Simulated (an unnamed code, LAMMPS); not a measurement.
# Site preference of Ge in place of Si in amorphous 63SiO2-37Rb2O (mol %) (105 atoms): runs compared

At which site of amorphous 63SiO2-37Rb2O (mol %) (105 atoms) does Ge in place of Si cost least, and what about the site decides it?

Computed with the unnamed code: Kohn-Sham DFT, PBE, PAW (set soft_2), plane waves.

**1. The cell as built**

The cell holds 105 atoms: 22 Si, 26 Rb and 57 O. Cell: a = 12.147 Å, b = 12.147 Å, c = 12.147 Å, α = 90.0°, β = 90.0°, γ = 90.0°. 105 atoms (22 Si, 26 K, 57 O) placed at random at 2.46 g/cm³, melted at 5000 K for 10 ps at fixed volume with the Morse and Coulomb pair potential with partial charges (Pedone, Malavasi, Menziani, Cormack and Segre, J. Phys. Chem. B 110, 11780 (2006)). Quenched from 5000 K to 300 K at 30 K/ps and fixed volume, held 10 ps at zero pressure, then minimised at fixed cell. Then K was replaced by Rb and the cell scaled by 1.013 (the potential has no terms for the new elements, so the cell is a start for a DFT relaxation).

Limits known from the start: The quench rate of 30 K/ps far exceeds what a furnace or splat quench reaches, so expect more defects and frozen-in strain than in a real sample. The network of bonds at the start is that of the classical potential that made the cell, and needn't be the one that DFT or experiment would give. The Brillouin zone is sampled at Γ only, in a cell whose shortest periodic width is 12 Å.

**2. The reference run**

The reference is a single point at the end of the relaxation.

Every defect cell starts from the geometry of this run and is relaxed in the fixed cell.

Its input, with most atom lines left out:

```yaml
crystal:
  lattice:
    - [12.14687, 0.0, 0.0]
    - [0.0, 12.14687, 0.0]
    - [0.0, 0.0, 12.14687]
  atoms:
    - { symbol: Si, position: [0.26401, 0.41214, 0.2155] }
    - { symbol: Si, position: [0.16921, 0.66304, 0.84865] }
    - { symbol: Si, position: [0.69485, 0.09743, 0.72007] }
    - { symbol: Si, position: [0.85853, 0.99357, 0.8915] }
    - { symbol: Si, position: [0.17362, 0.04826, 0.69198] }
    - { symbol: Si, position: [0.73694, 0.65171, 0.69089] }
    - { symbol: Si, position: [0.39095, 0.06334, 0.19997] }
    [... atom lines 8 to 105 left out ...]
kpoints:
  mp_grid: { grid: [1, 1, 1] }
hamiltonian:
  xc: pbe
scf:
  occupations: { method: fixed }
output:
  forces: true
  stress: true
  populations: true
  dos:
    method: { smearing: { sigma: 0.15 } }
    de: 0.1
    projected: { site_lists: { O: [O], Rb: [Rb], Si: [Si] } }
  eigenvalues: true
  write_density: true
  write_potential: true
  volumetric_format: npy
```

```
free energy per atom   : -1251.3232 eV/atom
r.m.s. force component : 0.00721 eV/Å
pressure               : 3.072 GPa
```

Filled and empty levels are parted by 2.96 eV (at Γ alone); a semilocal functional tends to put such gaps too low. In a disordered cell it changes from sample to sample, and tail or defect levels can set it.

**3. The runs**

Each row is one run, on 8 threads of Arm Neoverse V1, shared host. The free energy is the program's total, comparable only between runs with the same functional, potentials and atoms.

| run | atoms | outcome | ionic steps, all passes | free energy (eV) | time | host memory (GiB) |
| --- | --- | --- | --- | --- | --- | --- |
| Single point at the start | 105 | converged | - | -131382.550 | 12 s | 2.3 |
| Relaxation | 105 | converged | 44 | -131388.931 | 6.7 min | 2.3 |
| Single point at the relaxed geometry | 105 | converged | - | -131388.931 | 21 s | 2.5 |
| Ge on a site of Si, site Si16 | 105 | converged | 7 | -135044.437 | 3.6 min | 4.4 |
| Ge on a site of Si, site Si10 | 105 | converged | 12 | -135044.364 | 6.2 min | 4.3 |
| Ge on a site of Si, site Si6 | 105 | converged | 8 | -135044.589 | 4.3 min | 4.3 |
| Ge on a site of Si, site Si22 | 105 | converged | 8 | -135044.571 | 4.1 min | 4.3 |
| Ge on a site of Si, site Si21 | 105 | converged | 7 | -135044.654 | 3.6 min | 4.3 |

In some runs the program notes that starting moments were not kept.

A closer look about site Si21, the cheapest one, after relaxation: 10 atoms, nearest first, numbered in the order of the input, with positions taken from that point.

| atom | x | y | z | distance (Å) | bonds |
| --- | --- | --- | --- | --- | --- |
| Ge21 | -0.05 | 0.00 | -0.08 | 0.09 | 4 |
| O68 | 1.26 | 0.80 | 0.94 | 1.77 | 4 |
| O58 | 0.51 | -0.31 | -1.68 | 1.79 | 5 |
| O54 | -0.32 | -1.52 | 0.88 | 1.79 | 4 |
| O77 | -1.42 | 1.09 | 0.05 | 1.79 | 4 |
| Si13 | 2.81 | 0.42 | 1.27 | 3.11 | 4 |
| Si12 | -0.81 | -3.05 | 0.32 | 3.17 | 4 |
| Rb31 | -2.32 | -0.19 | -2.39 | 3.34 | 5 |
| Rb36 | -2.94 | -0.57 | 1.62 | 3.41 | 7 |
| O64 | -2.22 | -2.59 | -0.52 | 3.45 | 5 |

The column of bonds counts only the pairs O-Rb within 3.35 Å, O-Si within 2.12 Å, O-Ge within 2.23 Å; other neighbours, such as metal atoms beside each other in a compound, aren't counted, and periodic images can show an atom twice.

**4. The sites compared**

All these cells hold the same atoms, so their energies can be compared with no chemical potential.

| site | neighbours | mean distance (Å) | atoms within 6 Å | energy over the best site (eV) | before relaxation (eV) | gain on relaxing (eV) |
| --- | --- | --- | --- | --- | --- | --- |
| Si21 | O4 | 1.66 | 44 | 0.00 | 0.00 | 1.12 |
| Si6 | O4 | 1.65 | 51 | 0.06 | 0.05 | 1.11 |
| Si22 | O4 | 1.65 | 55 | 0.08 | 0.11 | 1.15 |
| Si16 | O4 | 1.64 | 54 | 0.22 | 0.25 | 1.15 |
| Si10 | O4 | 1.64 | 47 | 0.29 | 0.33 | 1.16 |

Neighbours are those of the relaxed host within 2.12 Å (O-Si); other pairs aren't counted.

**5. What came out**

The cheapest site is Si21 (4 neighbours, O4); the dearest, Si10 (4 neighbours, O4), costs 0.29 eV more. Over 5 sites the energy falls with the mean distance to neighbours (correlation -0.93). Relaxation gains 1.1 to 1.2 eV and leaves the best site the same.

Caveats: Defects are neutral and interact with their images. The reference ran with fixed occupations, but 5 of the 5 defect cells with fermi-dirac smearing of 0.025 eV, spin polarised. In a disordered cell the relaxation can also rearrange atoms far from the site. In the spin-polarised runs the search for a state of lower energy was switched off. Only 5 of the 22 Si sites were tried; unless symmetry makes the others alike to these, a cheaper one may exist. The pressure of 3.1 GPa shows the cell to be compressed for this functional.

The DFT runs together took 29 min of wall time.

[Logs are printed without paths, hosts, clocks, repeated set-up lines and the standing remarks that a program may print on its own settings, such as how far it seeks lower states.]

[Hosts, paths, dates, database ids (printed as entryN), source tags and the programs' standing remarks are cut or masked in the printed files.]
